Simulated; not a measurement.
# Collinear magnetic orders of NaVS2, part 2 of 2

Wanted: the moments of NaVS2 and the energy of each order that was tried.

Plane-wave spin-polarised DFT; first run at PBEsol with U = 4.16 eV on V d; each input names its own settings.

So far, largest site moment (μB): step 2 (start 1: ferro +) 1.65.

In doubt: couplings from runs with rigid moments are approximate, which bears on exchange couplings and what follows from them.

### Step 3. Start 2: antiferro q=(0,0,1/2) +−

Level of this step: PBEsol with U = 4.16 eV on V d; plane-wave spin-polarised DFT, collinear, default PAW files, self-consistent single point.

Wavevectors q are in fractions of the reciprocal vectors of the first cell as typed.

Opposed moments come next; the k mesh has the same density, so that energies compare.

To compare like with like, the orbital state of the lowest run so far is carried over.

The cell is doubled to 8 atoms to hold this order.

File input.yaml:

```yaml
crystal:
  lattice:
    - [1.673, 0.9659070004, 7.0066666667]
    - [-1.673, 0.9659070004, 7.0066666667]
    - [0.0, -3.8636280014, 14.0133333334]
  atoms:
    - { symbol: Na, position: [0.83, 0.83, 0.415] }
    - { symbol: Na, position: [0.83, 0.83, 0.915] }
    - { symbol: V, position: [0.0, 0.0, 0.0], spin: 2.0 }
    - { symbol: V, position: [0.0, 0.0, 0.5], spin: -2.0 }
    - { symbol: S, position: [0.61, 0.61, 0.305] }
    - { symbol: S, position: [0.61, 0.61, 0.805] }
    - { symbol: S, position: [0.4, 0.4, 0.2] }
    - { symbol: S, position: [0.4, 0.4, 0.7] }
magnetization:
  spin_polarized: true
kpoints:
  mp_grid: { grid: [10, 10, 5] }
hamiltonian:
  xc: pbesol
  hubbard:
    occupation_matrices:
      a1_more:
        matrix:
          - [0.1285, 0.0, 0.0, 0.0, 0.0]
          - [0.0, 0.6176, 0.0, 0.0, -0.281]
          - [0.0, 0.0, 0.6176, -0.281, 0.0]
          - [0.0, 0.0, -0.281, 0.7431, 0.0]
          - [0.0, -0.281, 0.0, 0.0, 0.7431]
      a1_less:
        matrix:
          - [0.0811, 0.0, 0.0, 0.0, 0.0]
          - [0.0, 0.2226, 0.0, 0.0, 0.0967]
          - [0.0, 0.0, 0.2226, 0.0967, 0.0]
          - [0.0, 0.0, 0.0967, 0.1398, 0.0]
          - [0.0, 0.0967, 0.0, 0.0, 0.1398]
    sites:
      - { site: 2, l: d, u_eff: 4.16, starting_ns: [{ spin: up, occupation_matrix: a1_more }, { spin: down, occupation_matrix: a1_less }] }
      - { site: 3, l: d, u_eff: 4.16, starting_ns: [{ spin: up, occupation_matrix: a1_less }, { spin: down, occupation_matrix: a1_more }] }
scf:
  occupations: { method: fermi_dirac, width: 0.1 }
  lower_state_search: "off"
checkpoint:
  write: ground.run
  compress: false
  write_wavefunctions: false
  write_every: 100000
output:
  write_density: true
  write_potential: true
  elf: true
  volumetric_format: npy
```

Command:

```
$ dft run input.yaml --threads 2 --pin off --max-ram 5120MiB --backend cpu --events-out ev --progress --plain --runs-dir out
```

Numbers of over 12 decimals in the logs are rounded to 6 here.

What it wrote:

```text
[...]
Crystal: 8 atoms, lattice volume = 135.870 Å³
Basis set: ecut = 420 eV, 2665 PW (Γ), FFT grids on a1−a2, a2, −a1−a2+a3
Bands: 44, of which v1, the nominal top of the filled ones, is band 34 counted from 1 (33 counted from 0)
Symmetry: 2 space group operations
[...]
k-points: 141 of 500 (time reversal used)
[...]
Starting moments: Σ|m| = 4 μB on 2 of 8 sites
Starting magnetic order: antiferromagnet; a translation exchanges its spin sublattices: spin-degenerate at every k-point
[...]
SCF iter   1: F=—  HF=-12263.624570 eV  |F-HF|=—  |Δ(HF+E_count)|=         —  Δρ=3.61e-2 (↑3.61e-2 ↓3.61e-2)  dr2=4.26e0  dr2_m=5.92e-1  M=0.000 μB ∫|m|=4.143 μB  β_m=1.00  ethr=3.10e-3  ⟨swp⟩=6.2  Hψ=22788  notcnv=0
[...]
spin=Collinear: Resta preconditioning applied to the charge; magnetization (m = ρ↑ − ρ↓) channel mixes plain (no charge-response kernel on spin).
SCF iter   2: F=—  HF=-12263.385043 eV  |F-HF|=—  |Δ(HF+E_count)|=   2.40e-1  Δρ=1.97e-2 (↑1.97e-2 ↓1.97e-2)  dr2=1.84e0  dr2_m=1.06e-2  M=0.000 μB ∫|m|=4.294 μB  β_m=1.00  ethr=3.10e-3  ⟨swp⟩=3.0  Hψ=13136  notcnv=0  defer=167
[...]
SCF iter  14: F=—  HF=-12262.910887 eV  |F-HF|=—  |Δ(HF+E_count)|=   4.48e-4  Δρ=4.84e-4 (↑4.84e-4 ↓4.84e-4)  dr2=2.18e-4  dr2_m=1.55e-4  M=0.000 μB ∫|m|=4.227 μB  β_m=0.30  ethr=2.97e-9  ⟨swp⟩=2.4  Hψ=11147  notcnv=0  defer=150
[...]
spin-set hold released at iteration 14 (site moments contracting): the magnetisation degrees of freedom join the quasi-Newton model from the next iteration; the mixer history was flushed
SCF iter  15: F=—  HF=-12262.911208 eV  |F-HF|=—  |Δ(HF+E_count)|=   3.21e-4  Δρ=4.36e-4 (↑4.36e-4 ↓4.36e-4)  dr2=1.58e-4  dr2_m=1.28e-4  M=0.000 μB ∫|m|=4.225 μB  β_m=0.31  ethr=2.97e-9  ⟨swp⟩=2.7  Hψ=11325  notcnv=0  defer=150
[...]
SCF iter  32: F=-12262.924490 eV  HF=-12262.924490 eV  |F-HF|=1.17e-8  |Δ(HF+E_count)|=   1.96e-7  Δρ=1.87e-6 (↑1.87e-6 ↓1.87e-6)  dr2=3.00e-9  dr2_m=2.19e-9  M=0.000 μB ∫|m|=4.226 μB  ethr=5.43e-11  ⟨swp⟩=3.8  Hψ=15561  notcnv=0
SCF 1 converged in 32 iterations: F = -12262.924490 eV  dr2 = 3.00e-9
[...]
SCF converged after 32 iterations
Magnetization: 0.0000 μB (34.0000 up, 34.0000 down)
Absolute magnetization: 4.2245 μB (∫|ρ↑−ρ↓|, with the PAW one-centre terms)
[...]
Per-site moments (μB) at R_I (Å): [(-0.00601597, 1.156521), (0.00601597, 1.156521), (1.586041, 0.936175), (-1.586041, 0.936175), (0.015755, 0.936175), (-0.015755, 0.936175), (-0.012224, 0.984454), (0.012224, 0.984454)]
Free energy (F): -12262.924490 eV
[...]
Internal energy: -12262.921493 eV  (E = F + TS)
E sigma→0 (E₀):  -12262.922992 eV
Entropy (-TS):   -0.002997 eV (-0.375 meV/atom)
Fermi energy:    9.076821 eV
[...]
--- Specified on-site occupations, and those of the state reported ---
  electrons in the specified blocks: 7.3116 specified, 7.3137 found
  site 2 (l=d) ↑: largest change of an orbital's occupation 0.2502; electrons 2.8499 specified, 2.8113 found; spectral distance 0.0230
  site 3 (l=d) ↓: largest change of an orbital's occupation 0.2502; electrons 2.8499 specified, 2.8113 found; spectral distance 0.0230
[...]
--- Band table (eV; the first three rows and the last of 282) ---
  k-point 0 ↑: bands = [... 30 lower, 6.9172, 7.1167, 8.5756, 8.6062, 9.3345, 10.0957, 11.3946, 11.5266, ... 6 higher]
  k-point 1 ↑: bands = [... 30 lower, 7.1787, 7.2868, 8.0555, 8.5326, 9.4562, 10.2393, 11.3029, 11.5044, ... 6 higher]
  k-point 2 ↑: bands = [... 30 lower, 7.2737, 7.4504, 7.5200, 8.4516, 9.6630, 10.3822, 11.0336, 11.4972, ... 6 higher]
  k-point 140 ↓: bands = [... 30 lower, 6.6861, 7.4536, 7.4913, 8.4547, 9.9971, 10.3225, 10.6496, 11.3366, ... 6 higher]
Occupation matrices written to <dir>
```

Wall time 5 min (2 threads of Arm Neoverse N1, shared host); peak memory 1.3 GiB.

Site moment by atom:

```
atom  site moment (μB)
 Na1             -0.01
 Na2              0.01
  V3              1.59
  V4             -1.59
  S5              0.02
  S6             -0.02
  S7             -0.01
  S8              0.01
```

The run ends antiferromagnetic, with moments up to 1.59 μB, 2.26 meV an atom below the first run in free energy.

### Step 4. Order 3, typed as ferro +

The density is converged from the given moments; the state reached depends on that start.

An open shell under U can end in several orbital states, so this order is run again from the occupation matrices of the lowest run so far.

File input.yaml:

```yaml
crystal:
  lattice:
    - [1.673, 0.9659070004, 7.0066666667]
    - [-1.673, 0.9659070004, 7.0066666667]
    - [0.0, -1.9318140007, 7.0066666667]
  atoms:
    - { symbol: Na, position: [0.83, 0.83, 0.83] }
    - { symbol: V, position: [0.0, 0.0, 0.0], spin: 2.0 }
    - { symbol: S, position: [0.61, 0.61, 0.61] }
    - { symbol: S, position: [0.4, 0.4, 0.4] }
magnetization:
  spin_polarized: true
kpoints:
  mp_grid: { grid: [10, 10, 10] }
hamiltonian:
  xc: pbesol
  hubbard:
    occupation_matrices:
      a1_more:
        matrix:
          - [0.1951, 0.0, -0.1333, 0.1918, 0.0]
          - [0.0, 0.6293, 0.0, 0.0, -0.2863]
          - [-0.1333, 0.0, 0.5831, -0.2562, 0.0]
          - [0.1918, 0.0, -0.2562, 0.6787, 0.0]
          - [0.0, -0.2863, 0.0, 0.0, 0.7251]
      a1_less:
        matrix:
          - [0.0873, 0.0, -0.004, -0.0102, 0.0]
          - [0.0, 0.2498, 0.0, 0.0, 0.1062]
          - [-0.004, 0.0, 0.2261, 0.096, 0.0]
          - [-0.0102, 0.0, 0.096, 0.1437, 0.0]
          - [0.0, 0.1062, 0.0, 0.0, 0.1386]
    sites:
      - { site: 1, l: d, u_eff: 4.16, starting_ns: [{ spin: up, occupation_matrix: a1_more }, { spin: down, occupation_matrix: a1_less }] }
scf:
  occupations: { method: fermi_dirac, width: 0.1 }
  lower_state_search: "off"
checkpoint:
  write: ground.run
  compress: false
  write_wavefunctions: false
  write_every: 100000
```

What it wrote:

```text
Warning: crystal.symmetry: narrowed to the stabiliser of the occupation matrices — unitary ops 6 → 2; lowered by the specified shell (site 1, l: d); largest admitted image defect 2.2e-16, smallest excluded 2.9e-1 — at a splitting's scale: the group the occupation matrices' own texture admits
[...]
Crystal: 4 atoms, lattice volume = 67.935 Å³
[...]
Free energy (F): -6131.453193 eV
[...]
Internal energy: -6131.451770 eV  (E = F + TS)
E sigma→0 (E₀):  -6131.452481 eV
Entropy (-TS):   -0.001423 eV (-0.356 meV/atom)
Fermi energy:    9.116060 eV
[...]
--- Specified on-site occupations, and those of the state reported ---
  electrons in the specified blocks: 3.6568 specified, 3.6558 found
[...]
Occupation matrices written to <dir>
[key lines of the parts left out:]
SCF converged after 37 iterations
Magnetization: 2.0003 μB (18.0002 up, 15.9998 down)
```

Wall time 4.4 min (2 threads); peak memory 1.1 GiB.

Site moment by atom:

```
atom  site moment (μB)
 Na1              0.00
  V2              1.65
  S3             -0.03
  S4             -0.02
```

The run ends ferromagnetic, with moments up to 1.65 μB.

It ends on the same state as the earlier run of this order.

### Step 5. Ranking

Lowest of the starts tried; no proof of the ground state. Ranking, by row:

```
             typed order        final state  order kept  energy over the lowest (meV an atom)  energy (meV a magnetic atom)  largest moment (μB)  net moment (μB a cell)  atoms
antiferro q=(0,0,1/2) +-  antiferromagnetic         yes                                     0                             0                1.586                       0      8
                 ferro +      ferromagnetic         yes                                 2.263                         9.052                1.654                       2      4
```

### Step 6. Summary of results

| Quantity | Value |
| --- | --- |
| lowest state found | antiferromagnetic (typed antiferro q=(0,0,1/2) +−) |
| largest site moment in that state | 1.59 μB |
| net moment a cell in that state | 0 μB |
| next state | ferromagnetic, 9.05 meV a magnetic atom higher |

What this shows: Of the runs that finished, the antiferromagnetic state from the start «antiferro q=(0,0,1/2) +−» lies lowest, with moments up to 1.59 μB, 9.1 meV a magnetic atom below the next, a ferromagnetic state. The moments on V change by no more than 5 % between the orders, so they keep their size. A coupling run on the lowest state with moments reads a negative rotation (-1.5 meV a cell at q = (0.00, 0.10, 0.20) of its cell, a point of a coarse mesh), so another order, collinear or not, may lie lower; for orders in the ranking the self-consistent energies outweigh this reading.

What this leaves open: Only 2 distinct collinear end states were compared; further patterns, canted and longer-period orders are not in the ranking. The cell is a database entry; whether it is the phase that this substance takes at low temperature was not checked, so the results belong to this structure alone. The program's own search for lower states was off in the run that this rests on.

[Logs and program files are shortened in this print: banners, set-up blocks, solver, clock and traceback lines can be left out without a mark of their own.]

[Logs are printed without paths, hosts, clocks, repeated set-up lines and the standing remarks that a program may print on its own settings, such as how far it seeks lower states.]

[Hosts, paths, dates, database ids (printed as entryN), source tags and the programs' standing remarks are cut or masked in the printed files.]

[Where a cell is said to come from a database of computed structures, the database is the Materials Project.]
